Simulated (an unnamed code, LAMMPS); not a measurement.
# Glassy 29Li2O-71TiO2 (mol %) (114 atoms): a short ab initio trajectory

Wanted: a short trajectory of glassy 29Li2O-71TiO2 (mol %) (114 atoms) with its pair distributions.

Main program and level: unnamed code; Kohn-Sham DFT, r2SCAN, PAW (set soft_2), plane waves.

### Step 1. Set-up

The cell holds 114 atoms: 22 Li, 27 Ti and 65 O. Its edges and angles: a = 10.832 Å, b = 10.832 Å, c = 10.832 Å, α = 90.0°, β = 90.0°, γ = 90.0°. 114 atoms (22 Li, 27 Ti, 65 O) placed at random at 3.39 g/cm³, melted at 4000 K for 10 ps at fixed volume with the Morse and Coulomb pair potential with partial charges (Pedone, Malavasi, Menziani, Cormack and Segre, J. Phys. Chem. B 110, 11780 (2006)). Quenched from 4000 K to 300 K at 30 K/ps and fixed volume, held 10 ps at zero pressure.

What the set-up can't give: The quench rate of 30 K/ps is orders of magnitude faster than experiment, which tends to freeze in extra defects. The network of bonds at the start is that of the classical potential that made the cell. Only the Γ point is sampled, in a cell whose shortest periodic width is 11 Å.

### Step 2. How the cell was made

A classical potential supplies the starting structure, since it reaches far longer times than DFT.

This step: classical MD, Morse and Coulomb pair potential with partial charges (Pedone, Malavasi, Menziani, Cormack and Segre, J. Phys. Chem. B 110, 11780 (2006)) (LAMMPS 22 Jul 2025 - Update 4).

The input, in.lmp:

```
# melt-quench of Li22Ti27O65
units metal
atom_style charge
boundary p p p
region box block 0 10.6815 0 10.6815 0 10.6815
create_box 3 box
mass 1 6.9400   # Li
mass 2 47.8670   # Ti
mass 3 15.9990   # O
create_atoms 1 random 22 131516 NULL overlap 1.5 maxtry 2000
create_atoms 2 random 27 131523 NULL overlap 1.5 maxtry 2000
create_atoms 3 random 65 131530 NULL overlap 1.5 maxtry 2000
pair_style hybrid/overlay pedone 5.5 coul/long 8.0
pair_coeff * * coul/long
pair_coeff 1 3 pedone 0.001114 3.429506 2.681360 1   # Li-O
pair_coeff 2 3 pedone 0.024235 2.254703 2.708943 1   # Ti-O
pair_coeff 3 3 pedone 0.042395 1.379316 3.618701 22   # O-O
set type 1 charge 0.6
set type 2 charge 2.4
set type 3 charge -1.2
kspace_style pppm 1.0e-4
neigh_modify delay 0 every 1 check yes
thermo_style custom step time temp pe press density
thermo_modify norm yes
timestep 0.002
thermo 100
min_style cg
minimize 1e-4 1e-4 200 2000
reset_timestep 0
velocity all create 4000 131517 mom yes dist gaussian
fix lim all nve/limit 0.05
fix lan all langevin 4000 4000 0.2 131518 zero yes
thermo 500
run 1000 post no
# [... 7 lines left out ...]
fix md all nvt temp 4000 300 0.2
run 61667 post no
unfix md
thermo 1666
fix md all npt temp 300 300 0.2 iso 0 0 2
run 5000 post no
unfix md
write_dump all custom glass.dump id type xs ys zs modify sort id
```

Started as:

```
$ lmp -in in.lmp -log none -nocite
```

What it wrote:

```text
LAMMPS (22 Jul 2025 - Update 4)
Created orthogonal box = (0 0 0) to (10.6815 10.6815 10.6815)
Created 22 atoms
Created 27 atoms
Created 65 atoms
PPPM initialization ...
  G vector (1/distance) = 0.38428604
  grid = 12 12 12
  estimated relative force accuracy = 5.4190969e-05
   Step          Time           Temp          PotEng         Press         Density
         0   0              0             -2.3369289      1117751.9      3.3859685
        85   0.17           0             -12.137651      73552.248      3.3859685
Minimization stats:
  Stopping criterion = energy tolerance
  Energy initial, next-to-last, final =
     -2.33692893763511  -12.1364949953138  -12.1376506782312
  Force two-norm initial, final = 300.93708 2.3418126
  Iterations, force evaluations = 85 112
   Step          Time           Temp          PotEng         Press         Density
[... 7 lines left out ...]
      2499   4.998          3870.8822     -11.620529      191111.51      3.3859685
      3332   6.664          3775.5778     -11.531769      227480.51      3.3859685
      4165   8.33           4823.9667     -11.5936        204123.7       3.3859685
      4998   9.996          3279.5233     -11.585786      231066.31      3.3859685
      5831   11.662         3994.1676     -11.558433      231934.01      3.3859685
[... 1 line left out ...]
   Step          Time           Temp          PotEng         Press         Density
[... 12 lines left out ...]
   Step          Time           Temp          PotEng         Press         Density
[... 1 line left out ...]
     68306   136.612        312.65603     -12.215172      15182.314      3.2414307
     69972   139.944        353.54508     -12.210393      6205.0932      3.2369746
     71638   143.276        303.41031     -12.212069     -5819.9866      3.2363363
     72667   145.334        314.70921     -12.213092      2464.5021      3.2464816
```

### Step 3. Dynamics started at 300 K

A Nosé–Hoover thermostat steers the temperature while disturbing the dynamics little. The time step is 1.0 fs.

The input, input.yaml:

```yaml
crystal:
  lattice:
    - [10.83234, 0.0, 0.0]
    - [0.0, 10.83234, 0.0]
    - [0.0, 0.0, 10.83234]
  atoms:
    - { symbol: Li, position: [0.8088, 0.04604, 0.01252] }
    - { symbol: Li, position: [0.99381, 0.80368, 0.60942] }
    - { symbol: Li, position: [0.15526, 0.03744, 0.6386] }
    - { symbol: Li, position: [0.47703, 0.64126, 0.19726] }
    - { symbol: Li, position: [0.72963, 0.57101, 0.37953] }
    - { symbol: Li, position: [0.67108, 0.93647, 0.81492] }
    - { symbol: Li, position: [0.02817, 0.59082, 0.14454] }
    - { symbol: Li, position: [0.28788, 0.23791, 0.07901] }
    - { symbol: Li, position: [0.64073, 0.12487, 0.40923] }
    - { symbol: Li, position: [0.61716, 0.16386, 0.1531] }
    - { symbol: Li, position: [0.34864, 0.26484, 0.80409] }
    - { symbol: Li, position: [0.83264, 0.29509, 0.78385] }
    - { symbol: Li, position: [0.50078, 0.85088, 0.3064] }
    - { symbol: Li, position: [0.46318, 0.15083, 0.99642] }
    - { symbol: Li, position: [0.23795, 0.74949, 0.19158] }
    - { symbol: Li, position: [0.63566, 0.96724, 0.15814] }
    - { symbol: Li, position: [0.37958, 0.55211, 0.71573] }
    - { symbol: Li, position: [0.13984, 0.94223, 0.24746] }
    - { symbol: Li, position: [0.36284, 0.82352, 0.72833] }
    - { symbol: Li, position: [0.83554, 0.00928, 0.27028] }
    - { symbol: Li, position: [0.53634, 0.4144, 0.72886] }
    - { symbol: Li, position: [0.16729, 0.17757, 0.39621] }
    - { symbol: Ti, position: [0.43125, 0.06433, 0.61479] }
    - { symbol: Ti, position: [0.92243, 0.06804, 0.48831] }
    - { symbol: Ti, position: [0.29547, 0.54418, 0.03316] }
    - { symbol: Ti, position: [0.49093, 0.61234, 0.47741] }
    - { symbol: Ti, position: [0.63249, 0.17485, 0.82377] }
    - { symbol: Ti, position: [0.14912, 0.67567, 0.78882] }
    - { symbol: Ti, position: [0.23044, 0.99289, 0.94822] }
    - { symbol: Ti, position: [0.07063, 0.32609, 0.62388] }
    - { symbol: Ti, position: [0.67307, 0.86678, 0.52411] }
    - { symbol: Ti, position: [0.45381, 0.8234, 0.01595] }
    - { symbol: Ti, position: [0.62221, 0.69129, 0.77499] }
    - { symbol: Ti, position: [0.35548, 0.3171, 0.49396] }
    - { symbol: Ti, position: [0.85345, 0.52875, 0.954] }
    - { symbol: Ti, position: [0.9513, 0.04031, 0.79372] }
    - { symbol: Ti, position: [0.86112, 0.58037, 0.63801] }
    - { symbol: Ti, position: [0.50189, 0.387, 0.24314] }
    - { symbol: Ti, position: [0.80939, 0.35664, 0.21352] }
    - { symbol: Ti, position: [0.37817, 0.07494, 0.26087] }
    - { symbol: Ti, position: [0.7384, 0.73485, 0.12747] }
    - { symbol: Ti, position: [0.04385, 0.16543, 0.18782] }
    - { symbol: Ti, position: [0.10073, 0.32056, 0.91139] }
    - { symbol: Ti, position: [0.99157, 0.82668, 0.03417] }
    - { symbol: Ti, position: [0.15988, 0.44766, 0.31548] }
    - { symbol: Ti, position: [0.59326, 0.44147, 0.97119] }
    - { symbol: Ti, position: [0.24738, 0.8148, 0.4873] }
    - { symbol: Ti, position: [0.96646, 0.71581, 0.36027] }
    - { symbol: Ti, position: [0.71304, 0.34464, 0.51222] }
    - { symbol: O, position: [0.10248, 0.74536, 0.93457] }
    - { symbol: O, position: [0.44902, 0.22978, 0.16616] }
    - { symbol: O, position: [0.99302, 0.20981, 0.78951] }
    - { symbol: O, position: [0.04076, 0.76808, 0.19974] }
    - { symbol: O, position: [0.28696, 0.14789, 0.92661] }
    - { symbol: O, position: [0.57232, 0.30208, 0.41805] }
    - { symbol: O, position: [0.58158, 0.78187, 0.14801] }
    - { symbol: O, position: [0.2231, 0.39346, 0.99297] }
    - { symbol: O, position: [0.06294, 0.21729, 0.03258] }
    - { symbol: O, position: [0.05234, 0.18207, 0.55069] }
    - { symbol: O, position: [0.90779, 0.93204, 0.91141] }
    - { symbol: O, position: [0.58356, 0.75461, 0.44367] }
    - { symbol: O, position: [0.29855, 0.91522, 0.3435] }
    - { symbol: O, position: [0.008, 0.64862, 0.7135] }
    - { symbol: O, position: [0.42971, 0.46614, 0.55293] }
    - { symbol: O, position: [0.18792, 0.3748, 0.4976] }
    - { symbol: O, position: [0.785, 0.60148, 0.7965] }
    - { symbol: O, position: [0.39312, 0.973, 0.10214] }
    - { symbol: O, position: [0.88582, 0.69302, 0.02031] }
    - { symbol: O, position: [0.64846, 0.35752, 0.16398] }
    - { symbol: O, position: [0.30896, 0.94833, 0.59029] }
    - { symbol: O, position: [0.94976, 0.97798, 0.63627] }
    - { symbol: O, position: [0.79885, 0.9465, 0.43485] }
    - { symbol: O, position: [0.80962, 0.69242, 0.27522] }
    - { symbol: O, position: [0.34038, 0.87926, 0.89427] }
    - { symbol: O, position: [0.54224, 0.02971, 0.29192] }
    - { symbol: O, position: [0.09875, 0.96552, 0.05799] }
    - { symbol: O, position: [0.00629, 0.0651, 0.33143] }
    - { symbol: O, position: [0.55604, 0.98869, 0.54408] }
    [... 30 atom lines left out ...]
    - { symbol: O, position: [0.93376, 0.41907, 0.62141] }
    - { symbol: O, position: [0.12964, 0.99593, 0.80352] }
    - { symbol: O, position: [0.75451, 0.38136, 0.92307] }
    - { symbol: O, position: [0.8856, 0.46487, 0.12611] }
    - { symbol: O, position: [0.0677, 0.31543, 0.27888] }
    - { symbol: O, position: [0.58106, 0.79674, 0.89685] }
kpoints:
  mp_grid: { grid: [1, 1, 1] }
hamiltonian:
  xc: r2scan
scf:
  occupations: { method: fermi_dirac, width: 0.05 }
output:
  forces: true
md:
  timestep: 1.0
  n_steps: 82
  ensemble: nvt_nose_hoover
  temperature: 300
  initial_velocities: maxwell_boltzmann
  seed: 9680
```

Started as:

```
$ dft run input.yaml --threads 4 --pin off --max-ram 8192MiB --backend cpu --events-out ev --progress --plain --runs-dir out
```

What it wrote:

```text
Warning: md: disabling space-group detection — thermal motion breaks the input geometry's symmetry, so no spatial operation reduces the k-mesh or symmetrises the density; time reversal is kept, so that k and −k are solved as one point where they differ and the mesh holds both, and exact exchange and, on two spinor components, a DFT+U term hold to it where the run has them: [...]
Engine: dft, x86_64-unknown-linux-gnu
Pseudopotentials: kind: paw
Pseudopotential: Li, paw, valence charge 3, recommended cutoff 500 eV (meta_gga), Li.paw
Pseudopotential: Ti, paw, valence charge 12, recommended cutoff 500 eV (meta_gga), Ti.paw
Pseudopotential: O, paw, valence charge 6, recommended cutoff 500 eV (meta_gga), O.paw
[... 6 lines on functional and potentials left out ...]
Crystal: 114 atoms, lattice volume = 1271.062 Å³
Basis set: ecut = 500 eV, 32423 PW (Γ), exchange–correlation on 320×320×320 points (64 copies of the dense FFT grid, shifted against one another)
Bands: 504, of which v1, the nominal top of the filled ones, is band 390 counted from 1 (389 counted from 0)
Symmetry: 1 space group operations
k-points: 1
[... 9 lines on functional and potentials left out ...]
Initial density: superposition of atomic densities (neutral atoms: chi_scale 0, normalization atom), corrected by the library's trained network
Initial wavefunctions: pseudopotential atomic-orbital guess
Functional: x = r2scan, c = r2scan; τ floored in thin density (d = 2e-4 eV/Å³)
SCF iter   1: F=—  HF=-109246.673403 eV  |F-HF|=—  |Δ(HF+E_count)|=         —  Δρ=2.32e-2  dr2=8.49e0  dr2_τ=6.02e0  ethr=1.77e-3  ⟨swp⟩=5.0  Hψ=1889  notcnv=0  defer=41
preconditioner: auto → Resta (q_TF=auto, 2.515 Å⁻¹)  ε∞=5.5  [insulator: Δε(μ)=3.165 eV  Ē_g=11.218 eV  σ=0.050 eV  W_gap=1.00  n_scr=340 (ndim 8)  ℏωp=23.8 eV  f_vac=0.066  D(μ)=0.00/eV (n_scr^D=0)  ε∞_Penn≈5.5]
SCF iter   2: F=—  HF=-109247.725229 eV  |F-HF|=—  |Δ(HF+E_count)|=    1.05e0  Δρ=1.20e-2  dr2=1.08e0  dr2_τ=4.63e-1  ethr=1.09e-3  ⟨swp⟩=3.0  Hψ=984  notcnv=0  defer=100
SCF iter   3: F=—  HF=-109247.586912 eV  |F-HF|=—  |Δ(HF+E_count)|=   1.38e-1  Δρ=3.72e-3  dr2=1.28e-1  dr2_τ=9.15e-3  ethr=1.38e-4  ⟨swp⟩=3.0  Hψ=656  notcnv=0  defer=48
automatic band count: iteration 3 solves 452 bands in place of 504: the levels show a gap, and the empty bands left out lie too high to hold charge; the band table lists the bands solved (type scf.n_extra_bands for more)
SCF iter   4: F=—  HF=-109247.583661 eV  |F-HF|=—  |Δ(HF+E_count)|=   3.25e-3  Δρ=1.47e-3  dr2=2.39e-2  dr2_τ=3.38e-3  ethr=1.64e-5  ⟨swp⟩=2.0  Hψ=613  notcnv=0  defer=48
SCF iter   5: F=—  HF=-109247.582456 eV  |F-HF|=—  |Δ(HF+E_count)|=   1.21e-3  Δρ=5.57e-4  dr2=4.35e-3  dr2_τ=5.66e-4  ethr=3.07e-6  ⟨swp⟩=2.0  Hψ=656  notcnv=0  defer=48
SCF iter   6: F=—  HF=-109247.582101 eV  |F-HF|=—  |Δ(HF+E_count)|=   3.54e-4  Δρ=1.89e-4  dr2=6.16e-4  dr2_τ=4.35e-5  ethr=5.57e-7  ⟨swp⟩=2.0  Hψ=616  notcnv=0  defer=48
SCF iter   7: F=—  HF=-109247.582109 eV  |F-HF|=—  |Δ(HF+E_count)|=   7.54e-6  Δρ=1.20e-4  dr2=1.98e-4  dr2_τ=2.22e-5  ethr=7.89e-8  ⟨swp⟩=2.0  Hψ=675  notcnv=0  defer=48
SCF iter   8: F=—  HF=-109247.582098 eV  |F-HF|=—  |Δ(HF+E_count)|=   1.10e-5  Δρ=3.89e-5  dr2=2.25e-5  dr2_τ=1.76e-6  ethr=2.54e-8  ⟨swp⟩=2.0  Hψ=642  notcnv=0  defer=48
SCF iter   9: F=—  HF=-109247.581756 eV  |F-HF|=—  |Δ(HF+E_count)|=   3.41e-4  Δρ=1.91e-5  dr2=5.25e-6  dr2_τ=5.79e-7  ethr=2.88e-9  ⟨swp⟩=2.0  Hψ=683  notcnv=0  defer=48
SCF iter  10: F=—  HF=-109247.581756 eV  |F-HF|=—  |Δ(HF+E_count)|=   1.98e-7  Δρ=7.32e-6  dr2=7.79e-7  dr2_τ=8.48e-8  ethr=6.73e-10  ⟨swp⟩=2.0  Hψ=618  notcnv=0  defer=48
SCF iter  11: F=—  HF=-109247.581756 eV  |F-HF|=—  |Δ(HF+E_count)|=   1.53e-7  Δρ=3.24e-6  dr2=1.63e-7  dr2_τ=1.34e-8  ethr=9.98e-11  ⟨swp⟩=2.0  Hψ=626  notcnv=0  defer=48
[...]
md step     7: t =     7.00 fs  T =   342.0 K  F+E_penalty+E_count = -109248.19969496 eV  E_kin = 4.995887 eV  conserved = -109243.20334155 eV  (3 SCF iters)
md step     9: t =     9.00 fs  T =   361.0 K  F+E_penalty+E_count = -109248.47814917 eV  E_kin = 5.272901 eV  conserved = -109243.20379956 eV  (3 SCF iters)
md step    11: t =    11.00 fs  T =   377.0 K  F+E_penalty+E_count = -109248.71348800 eV  E_kin = 5.506371 eV  conserved = -109243.20376083 eV  (4 SCF iters)
md step    13: t =    13.00 fs  T =   389.9 K  F+E_penalty+E_count = -109248.90556601 eV  E_kin = 5.695611 eV  conserved = -109243.20346530 eV  (4 SCF iters)
md step    15: t =    15.00 fs  T =   401.0 K  F+E_penalty+E_count = -109249.07110203 eV  E_kin = 5.856761 eV  conserved = -109243.20322767 eV  (4 SCF iters)
md step    17: t =    17.00 fs  T =   411.1 K  F+E_penalty+E_count = -109249.22585761 eV  E_kin = 6.005191 eV  conserved = -109243.20319363 eV  (4 SCF iters)
md step    19: t =    19.00 fs  T =   420.6 K  F+E_penalty+E_count = -109249.37315197 eV  E_kin = 6.143934 eV  conserved = -109243.20340863 eV  (4 SCF iters)
md step    21: t =    21.00 fs  T =   428.7 K  F+E_penalty+E_count = -109249.50243450 eV  E_kin = 6.262341 eV  conserved = -109243.20374224 eV  (4 SCF iters)
md step    23: t =    23.00 fs  T =   434.2 K  F+E_penalty+E_count = -109249.59541010 eV  E_kin = 6.342090 eV  conserved = -109243.20405429 eV  (4 SCF iters)
md step    25: t =    25.00 fs  T =   435.8 K  F+E_penalty+E_count = -109249.63488715 eV  E_kin = 6.366053 eV  conserved = -109243.20422533 eV  (4 SCF iters)
[...]
md step    75: t =    75.00 fs  T =   358.2 K  F+E_penalty+E_count = -109249.25252921 eV  E_kin = 5.231811 eV  conserved = -109243.20301690 eV  (4 SCF iters)
md step    77: t =    77.00 fs  T =   359.0 K  F+E_penalty+E_count = -109249.29509252 eV  E_kin = 5.244108 eV  conserved = -109243.20291577 eV  (3 SCF iters)
md step    79: t =    79.00 fs  T =   365.3 K  F+E_penalty+E_count = -109249.41635338 eV  E_kin = 5.335239 eV  conserved = -109243.20318094 eV  (3 SCF iters)
md step    81: t =    81.00 fs  T =   375.9 K  F+E_penalty+E_count = -109249.60139706 eV  E_kin = 5.489935 eV  conserved = -109243.20371485 eV  (5 SCF iters)
md step    82: t =    82.00 fs  T =   382.1 K  F+E_penalty+E_count = -109249.70847393 eV  E_kin = 5.581689 eV  conserved = -109243.20402863 eV  (10 SCF iters)
[...]
SCF 84 converged in 2 iterations: F = -109249.708474 eV  dr2 = 9.21e-9
SCF converged after 2 iterations
Free energy (F): -109249.708474 eV
Harris-Foulkes:  -109249.708474 eV  (|F-HF|=2.91e-11)
Internal energy: -109249.708474 eV  (E = F + TS)
E sigma→0 (E₀):  -109249.708474 eV
Fermi energy:    6.988892 eV
--- Per-component energies (eV) ---
  E_band       = -9420.813078
  E_kinetic    = 19336.132558
  E_local      = -59432.334965  (includes V_loc(G=0)·N_el)
  E_nonlocal   = 2412.469395
  E_hartree    = 22961.436211
  E_xc         = -7560.976039
  E_vxc        = -10874.668664  (∫ρ·V_xc dr)
  E_paw        = -39348.137361  (= ΣΔE_a)
  E_vpaw       = -7511.314572  (= ΣTr[D̂ρ^β])
  E_aug_tail   = 0.066462  (compensation charges beyond the density's cutoff)
  E_vtau       = 725.965943  (kinetic-family band-sum trace: ∫τ·v_τ [+ j·A + Jᵃ·Aᵃ] dr)
  E_ewald      = -47609.445232
  E_core_change = -8.919503  (= ΣΔE_core)
  E_smearing   = -0.000000  (= −TS)
  E_closure    = -0.000000  (closes the sum)
  Σ components = -109249.708474   (vs F -109249.708474, Δ=0.00e0)
--- Forces (eV/Å), atoms counted from 1 ---
  atom   1  Li    -0.00959733    -0.18585856     0.26851140
  atom   2  Li     0.16017541    -0.14212224     0.02706481
  atom   3  Li     0.22555239     0.23188145    -0.04742518
  atom   4  Li     0.24585849     0.30413064    -0.37618348
  atom   5  Li     0.09128555    -0.09656648    -0.37499834
  atom   6  Li     0.01094563     0.64597959     0.01870433
  atom   7  Li     0.03019612    -0.03460834     0.22868757
  atom   8  Li     0.07075189     0.47745807    -0.13512652
  atom   9  Li    -0.29773434    -0.30598364     0.33441953
  atom  10  Li    -0.49367874    -0.23943944     0.10145288
  atom  11  Li    -0.00747789    -0.45086586    -0.48756187
  atom  12  Li     0.20823390     0.00763951     0.00008730
  atom  13  Li     0.15515921     0.33422105     0.16272433
  atom  14  Li    -0.60522227     0.13337222    -0.45859859
[...]
atom 113  O     -0.03948933    -0.67155636     0.59701726
  atom 114  O     -0.04993573     0.31589315     0.57389537
  max |Σ_I F_I| component: 2.36e-4 eV/Å
--- MD trajectory: 82 steps, t = 0.0 → 82.0 fs ---
  final state: T = 382.1 K   F+E_penalty+E_count = -109249.70847393 eV   E_kin = 5.581689 eV
  conserved energy: peak-to-peak 5.194e-3 eV (4.556e-5 eV/atom) over 82.0 fs
```

Elapsed: 15 min, on 4 threads of AMD EPYC 9R45, shared host; peak memory 3.9 GiB.

Reading the cycles: dr2 is the Hartree energy of the density residual (eV), the measure of convergence; HF is the Harris–Foulkes estimate of the energy, which meets the free energy F at convergence.

The program notes that it switched symmetry off.

The trajectory, sampled:

```
time (fs)  T (K)  potential (meV/atom)  conserved (meV/atom)
      0.0    300                   0.0                  0.00
      5.0    322                  -2.9                 -0.02
     11.0    377                  -9.9                 -0.03
     16.0    406                 -13.8                 -0.03
     22.0    432                 -17.3                 -0.04
     27.0    433                 -17.8                 -0.04
     33.0    407                 -15.0                 -0.03
     38.0    392                 -13.7                 -0.02
     44.0    400                 -15.5                 -0.04
     49.0    396                 -15.7                 -0.04
     55.0    371                 -13.4                 -0.03
     60.0    372                 -14.3                 -0.03
     66.0    383                 -16.5                 -0.05
     71.0    369                 -15.5                 -0.04
     77.0    359                 -15.0                 -0.03
     82.0    382                 -18.7                 -0.04
```

Mean square displacement from the first frame to the last: Li 0.18 Å², Ti 0.042 Å², O 0.063 Å².

(Part 1 of 3 ends here.)

[Logs are printed without paths, hosts, clocks, repeated set-up lines and the standing remarks that a program may print on its own settings, such as how far it seeks lower states.]

[Hosts, paths, dates, database ids (printed as entryN), source tags and the programs' standing remarks are cut or masked in the printed files.]
